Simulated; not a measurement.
# Moving the knobs of a GW run on GaN (P6_3mc)

Aim: change settings of a G0W0 run on GaN (P6_3mc) and see what moves.

Program: an electronic-structure code. Level of theory: G0W0 on PBE, plane waves, norm-conserving pseudopotentials. Results are calculated unless marked as measured.

The database entry behind the starting cell has ideal inner coordinates that were not refined, so it need not match the best structure at ambient conditions.

## (1) Starting point

Symmetry: P6_3mc, No. 186, hexagonal system. The conventional cell has a = 3.190 Å, b = 3.190 Å, c = 5.189 Å, α = 90.00°, β = 90.00°, γ = 120.00°. Nearest to Ga lie 4 N at 1.95 Å. N has 4 Ga at 1.95 Å nearest. Farther neighbours and most contacts between anions are not listed.

The cell and positions come from the Crystallography Open Database and are kept as given unless a step says otherwise.

## (2) The base run: 6×6×4 mesh, 103 empty bands, screening to 100 eV, norm-conserving files

Now the one-shot GW correction: screening in the RPA, then the self-energy of the levels asked for. This step takes norm-conserving files.

Contents of input.yaml:

```yaml
crystal:
  lattice:
    - [3.19, 0.0, 0.0]
    - [-1.595, 2.7626210381, 0.0]
    - [0.0, 0.0, 5.189]
  atoms:
    - { symbol: Ga, position: [0.6666666667, 0.3333333333, 0.0] }
    - { symbol: Ga, position: [0.3333333333, 0.6666666667, 0.5] }
    - { symbol: "N", position: [0.6666666667, 0.3333333333, 0.375] }
    - { symbol: "N", position: [0.3333333333, 0.6666666667, 0.875] }
kpoints:
  mp_grid: { grid: [6, 6, 4] }
hamiltonian:
  xc: pbe
  pseudopotentials: { kind: nc }
scf:
  occupations: { method: fixed }
gw:
  n_empty_bands: 103
  ecut_chi: 100
  qp_bands: [v2, c2]
  qp_kpoints: band_edges
  screening: { model: contour_deformation }
```

Run with:

```
> dft run input.yaml --threads 3 --pin off --max-ram 92160MiB --backend cuda --events-out ev --progress --plain --runs-dir out --devices 1 --max-vram 13GiB
```

Numbers of over 12 decimals in the logs are rounded to 6 here.

What it wrote:

```text
GPUs: using 1 of 1 available (devices: 1).
Engine: dft, x86_64-unknown-linux-gnu
Pseudopotentials: kind: nc
Pseudopotential: Ga, nc, valence charge 13, recommended cutoff 1088.45545 eV (normal), Ga.nc.paw
Pseudopotential: N, nc, valence charge 5, recommended cutoff 1240 eV (normal), N.nc.paw
Functional definition: PBE
  parameter kappa = 0.804
  parameter beta = 0.066725
  exchange = pbe_x(kappa = kappa, mu = beta*pi^2/3)
  correlation = pbe_c(beta = beta)
device memory: the entry about to start is reckoned to put 1.4 GiB on a device that reports 40.5 GiB free (of which the cap on the GPU budget leaves the run 13.0 GiB)
GPU FFT provider: cuFFT
GPU libraries: cuBLAS 13.8.2, cuFFT 12.4.0, cuSOLVER 12.3.4
Crystal: 4 atoms, lattice volume = 45.729 Å³
Basis set: ecut = 1240 eV, 4559 PW (Γ)
Bands: 22, of which v1, the nominal top of the filled ones, is band 18 counted from 1 (17 counted from 0)
Symmetry: 12 space group operations
Space group: P63mc (ITA 186), of the structure as read, at distance tolerance 3.6e-5 Å
k-points: 21 of 144 (time reversal used)
Non-local potential: Ga, projectors of the file, l = 0: 2, l = 1: 2, l = 2: 2
Non-local potential: N, projectors of the file, l = 0: 2, l = 1: 2
Initial density: superposition of atomic densities (chi_scale 0.1, normalization cell, long waves kept (reshape's long-wave potential 0.00 eV rms))
Initial wavefunctions: pseudopotential atomic-orbital guess
GPU buffer pool allocated for 96000 grid points (all kernels)
GPU transforms: local potential and band sums: pruned to the plane-wave sphere, on 40×40×60
Functional: x = pbe(κ = 0.804, μ = 0.219515), c = pbe(β = 0.066725)
SCF iter   1: F=—  HF=-4753.806029 eV  |F-HF|=—  |Δ(HF+E_count)|=         —  Δρ=9.26e-2  dr2=4.31e0  ethr=3.10e-3  ⟨swp⟩=4.9  Hψ=1972  notcnv=0  defer=39
preconditioner: auto → Resta (q_TF=auto, 2.622 Å⁻¹)  ε∞=4.8  [insulator: Δε(μ)=2.618 eV  Ē_g=16.792 eV  n_scr=22 (ndim 8)  ℏωp=32.9 eV  f_vac=0.000  ε∞_Penn≈4.8]
SCF iter   2: F=—  HF=-4752.726199 eV  |F-HF|=—  |Δ(HF+E_count)|=    1.08e0  Δρ=3.44e-2  dr2=3.97e-1  ethr=3.10e-3  ⟨swp⟩=2.4  Hψ=1076  notcnv=0  defer=37
SCF iter   3: F=—  HF=-4752.680307 eV  |F-HF|=—  |Δ(HF+E_count)|=   4.59e-2  Δρ=1.65e-2  dr2=9.92e-2  ethr=1.10e-3  ⟨swp⟩=1.7  Hψ=655  notcnv=0  defer=40
SCF iter   4: F=—  HF=-4752.680235 eV  |F-HF|=—  |Δ(HF+E_count)|=   7.26e-5  Δρ=2.24e-3  dr2=1.64e-3  ethr=2.75e-4  ⟨swp⟩=3.0  Hψ=884  notcnv=0  defer=40
SCF iter   5: F=—  HF=-4752.682184 eV  |F-HF|=—  |Δ(HF+E_count)|=   1.95e-3  Δρ=4.51e-4  dr2=8.72e-5  ethr=4.55e-6  ⟨swp⟩=2.0  Hψ=734  notcnv=0  defer=40
SCF iter   6: F=—  HF=-4752.682346 eV  |F-HF|=—  |Δ(HF+E_count)|=   1.61e-4  Δρ=9.31e-5  dr2=2.12e-6  ethr=2.42e-7  ⟨swp⟩=2.4  Hψ=842  notcnv=0  defer=40
[...]
--- Per-component energies (eV) ---
  E_band       = 21.681122
  E_kinetic    = 3830.383056
  E_local      = -3580.727233  (includes V_loc(G=0)·N_el)
  E_nonlocal   = -1686.172672
  E_hartree    = 1192.668110
  E_xc         = -1336.325063
  E_vxc        = -927.139251  (∫ρ·V_xc dr)
  E_ewald      = -3172.508547
  E_smearing   = -0.000000  (= −TS)
  E_closure    = -0.000000  (closes the sum)
  Σ components = -4752.682349   (vs F -4752.682349, Δ=0.00e0)
--- Band table (eV; the first three rows and the last of 21) ---
  k-point 0: bands = [... 14 lower, 9.5946, 10.5739, 10.6379, 10.6379, 12.5471, 14.8892, 19.8304, 20.5105]
  k-point 1: bands = [... 14 lower, 9.7406, 9.7406, 10.4784, 10.4784, 13.7415, 14.9944, 19.4416, 20.1937]
  k-point 2: bands = [... 14 lower, 10.1028, 10.1028, 10.1028, 10.1028, 14.8772, 14.8772, 19.1206, 19.1206]
  k-point 20: bands = [... 14 lower, 6.4664, 6.4664, 9.1475, 9.1475, 17.0570, 17.0570, 17.9400, 17.9400]
--- G₀W₀: contour deformation, 6 samples at zero and on the imaginary axis and 2 off it, 144 q-points, 103 empty bands' worth ---
  eigenvalues of the whole cell's RPA ε∞ on this k-mesh (on a slab, of 1 + 4πα/V) = 5.9722, 6.0145, 6.0145; static W/v taken at q = 0 is 0.166593
  bands read: the sum over 121 bands ends inside a degenerate multiplet in 8 slots, whose members it reads at an even weight; the widest, k=2: bands 121 to 124 (counted from 1) at 1/4 each
  gw.qp_kpoints: band_edges: 15 of 21 stored k-points solved, in 1 pass; an edge of the gap read off the rows below is read off those points alone
    valence top: of the k-points left out ik 12 came nearest to being solved in a further pass, in band 18 (counted from 1, as in the quasiparticle table): it holds the edge there only if its correction is more favourable than any solved in that band by at least 0.923 eV; those differ by 0.323 eV
    conduction bottom: of the k-points left out ik 12 came nearest to being solved in a further pass, in band 19 (counted from 1, as in the quasiparticle table): it holds the edge there only if its correction is more favourable than any solved in that band by at least 2.586 eV; those differ by 0.636 eV
    ik  band        ε_KS         Σx   Σc(E_QP)       V_xc       Z   E_QP_lin       E_QP  E_QP is
     0    17     10.6379   -23.8424     3.2109   -20.2026  0.7722    10.2065    10.2089  root
     0    18     10.6379   -23.8424     3.2109   -20.2026  0.7722    10.2065    10.2089  root
     0    19     12.5471   -11.5121    -3.5427   -15.7586  0.8063    13.2565    13.2510  root
     0    20     14.8892   -10.1723    -4.3080   -15.2949  0.8113    15.7130    15.7039  root
     1    17     10.4784   -23.7060     3.2541   -20.0024  0.7718    10.0262    10.0289  root
     1    18     10.4784   -23.7060     3.2541   -20.0024  0.7718    10.0262    10.0289  root
     1    19     13.7415   -12.1806    -3.5255   -16.4787  0.7971    14.5215    14.5141  root
     1    20     14.9944   -10.1531    -4.3283   -15.3132  0.8083    15.8359    15.8261  root
[...]
20    17      9.1475   -22.2543     3.4833   -18.2158  0.7666     8.5874     8.5922  root
    20    18      9.1475   -22.2543     3.4833   -18.2158  0.7666     8.5874     8.5922  root
    20    19     17.0570    -9.5349    -4.6629   -14.9850  0.8057    17.8542    17.8441  root
    20    20     17.0570    -9.5349    -4.6629   -14.9850  0.8057    17.8542    17.8441  root
[key lines of the parts left out:]
SCF converged after 8 iterations
Free energy (F): -4752.682349 eV
Fermi energy:    10.637853 eV
```

Run time: 26 s. Hardware: 1 × NVIDIA H100 80GB HBM3 (shared by 6 runs) with 3 threads of AMD EPYC 7R13 (Zen 3), shared host; peak memory 1.3 GiB; 29 s of CPU time.

Numbers from this step:

```yaml
bands_summed: 121
rpa_eps_infinity_on_this_mesh_eigenvalues: 5.972, 6.014, 6.014
plane_waves_in_the_screening_matrix: 99
q_points_in_the_mesh: 144
g0w0_gap_on_the_mesh: 3.042 eV
k_of_the_valence_top: 0, 0, 0
k_of_the_conduction_bottom: 0, 0, 0
starting_gap_on_the_mesh: 1.909 eV
z_at_the_valence_top: 0.7722
z_at_the_conduction_bottom: 0.8063
least_direct_g0w0_gap_on_the_computed_points: 3.042 eV
```

The gap on the mesh goes from 1.91 eV to 3.04 eV, a correction of +1.13 eV. Between the two edge states, bare exchange in place of the xc potential would open the gap by 7.89 eV, and correlation takes back 6.75 eV.

## (3) Variant: static remainder

Edit input.yaml of step 2 so:

```diff
@@ -18,3 +18,3 @@
 gw:
-  n_empty_bands: 103
+  n_empty_bands: 48
   ecut_chi: 100
@@ -23 +23,2 @@
   screening: { model: contour_deformation }
+  static_remainder: true
```

What it wrote:

```text
Warning: gw takes pair_densities: pseudo, which can misplace gaps by tens of per cent, since gw.static_remainder lacks the terms of the atoms
GPUs: using 1 of 1 available (devices: 1).
[...]
GPU FFT provider: cuFFT
GPU libraries: cuBLAS 13.8.2, cuFFT 12.4.0, cuSOLVER 12.3.4
Crystal: 4 atoms, lattice volume = 45.729 Å³
Basis set: ecut = 1240 eV, 4559 PW (Γ)
Bands: 22, of which v1, the nominal top of the filled ones, is band 18 counted from 1 (17 counted from 0)
[... 1 set-up line as in the run before ...]
[...]
k-points: 21 of 144 (time reversal used)
[...]
GPU buffer pool allocated for 96000 grid points (all kernels)
[...]
SCF iter   1: F=—  HF=-4753.806029 eV  |F-HF|=—  |Δ(HF+E_count)|=         —  Δρ=9.26e-2  dr2=4.31e0  ethr=3.10e-3  ⟨swp⟩=4.9  Hψ=1972  notcnv=0  defer=39
[...]
SCF iter   8: F=-4752.682349 eV  HF=-4752.682349 eV  |F-HF|=3.84e-9  |Δ(HF+E_count)|=   7.26e-8  Δρ=3.50e-6  dr2=4.31e-9  ethr=2.78e-10  ⟨swp⟩=5.6  Hψ=1599  notcnv=0
SCF 1 converged in 8 iterations: F = -4752.682349 eV  dr2 = 4.31e-9
[...]
NSCF: frozen V_eff on 21 k-points, pencils in batches of 32, up to order 88
[...]
NSCF: frozen V_eff on 21 k-points
G₀W₀ screening: q 1/21
[... further progress lines ...]
SCF converged after 8 iterations
Free energy (F): -4752.682349 eV
[...]
Internal energy: -4752.682349 eV  (E = F + TS)
E sigma→0 (E₀):  -4752.682349 eV
Fermi energy:    10.637853 eV
[...]
--- Band table (eV; the first three rows and the last of 21) ---
  k-point 0: bands = [... 14 lower, 9.5946, 10.5739, 10.6379, 10.6379, 12.5471, 14.8892, 19.8304, 20.5105]
  k-point 1: bands = [... 14 lower, 9.7406, 9.7406, 10.4784, 10.4784, 13.7415, 14.9944, 19.4416, 20.1937]
  k-point 2: bands = [... 14 lower, 10.1028, 10.1028, 10.1028, 10.1028, 14.8772, 14.8772, 19.1206, 19.1206]
  k-point 20: bands = [... 14 lower, 6.4664, 6.4664, 9.1475, 9.1475, 17.0570, 17.0570, 17.9400, 17.9400]
[...]
static-remainder magnitude (band-truncation diagnostic): 1.1830 eV
[...]
0    17     10.6379   -21.3175     2.6781   -18.3863  0.7742    10.3839    10.3847  root
     0    18     10.6379   -21.3175     2.6781   -18.3863  0.7742    10.3839    10.3847  root
     0    19     12.5471   -10.0225    -3.6835   -13.9239  0.8052    12.7655    12.7650  root
     0    20     14.8892    -8.6759    -4.4053   -13.3910  0.8105    15.2000    15.1989  root
     1    17     10.4784   -21.2826     2.7543   -18.2269  0.7737    10.1759    10.1771  root
     1    18     10.4784   -21.2826     2.7543   -18.2269  0.7737    10.1759    10.1771  root
     1    19     13.7415   -10.7710    -3.7190   -14.8422  0.7968    14.0950    14.0937  root
     1    20     14.9944    -8.7816    -4.4115   -13.4992  0.8075    15.3016    15.3005  root
[...]
20    17      9.1475   -20.8542     3.2669   -16.9309  0.7675     8.4842     8.4910  root
    20    18      9.1475   -20.8542     3.2669   -16.9309  0.7675     8.4842     8.4910  root
    20    19     17.0570    -7.8838    -4.7519   -13.0286  0.8058    17.4521    17.4499  root
    20    20     17.0570    -7.8838    -4.7519   -13.0286  0.8058    17.4521    17.4499  root
```

Run time: 13 s. Hardware: 1 × NVIDIA H100 80GB HBM3 (shared by 6 runs) with 3 threads; peak memory 1.1 GiB; 17 s of CPU time.

Against the base:

| setting | base | variant |
| --- | --- | --- |
| empty bands | 103 | 48 |
| static remainder | - | true |

```
                                    quantity  variant   base
                    starting gap on the mesh    1.909  1.909
                        G0W0 gap on the mesh    2.380  3.042
least direct G0W0 gap on the computed points    2.380  3.042
                        Z at the valence top    0.774  0.772
                  Z at the conduction bottom    0.805  0.806
```

## (4) Results

| Quantity | Value |
| --- | --- |
| base | 3.04 eV, 26 s |
| static remainder | 2.38 eV, 13 s |

In words: Static remainder: the gap moves by −0.66 eV and the time by a factor of 0.49; such settings are too crude to quote. The variant differs from the base in empty bands and static remainder together, so the change can't be laid to one of them. This option needs pseudo pair densities, which the log warns can misplace gaps. All runs here use a coarse mesh and modest cutoffs; they test settings and are not final values. The many-body steps are scalar-relativistic: spin-orbit coupling is not in them.

[Paths, hosts, dates, memory and timing lines, banners, echoed tables and standing remarks are left out of the program output.]

[Logs are printed without paths, hosts, clocks, repeated set-up lines and the standing remarks that a program may print on its own settings, such as how far it seeks lower states.]

[Runs of the session that timed out or met a known fault of the program may be left out.]

[Cells called generated may have been cut or substituted from an entry of the Crystallography Open Database or the Materials Project.]

[Hosts, paths, dates, database ids (printed as entryN), source tags and the programs' standing remarks are cut or masked in the printed files.]
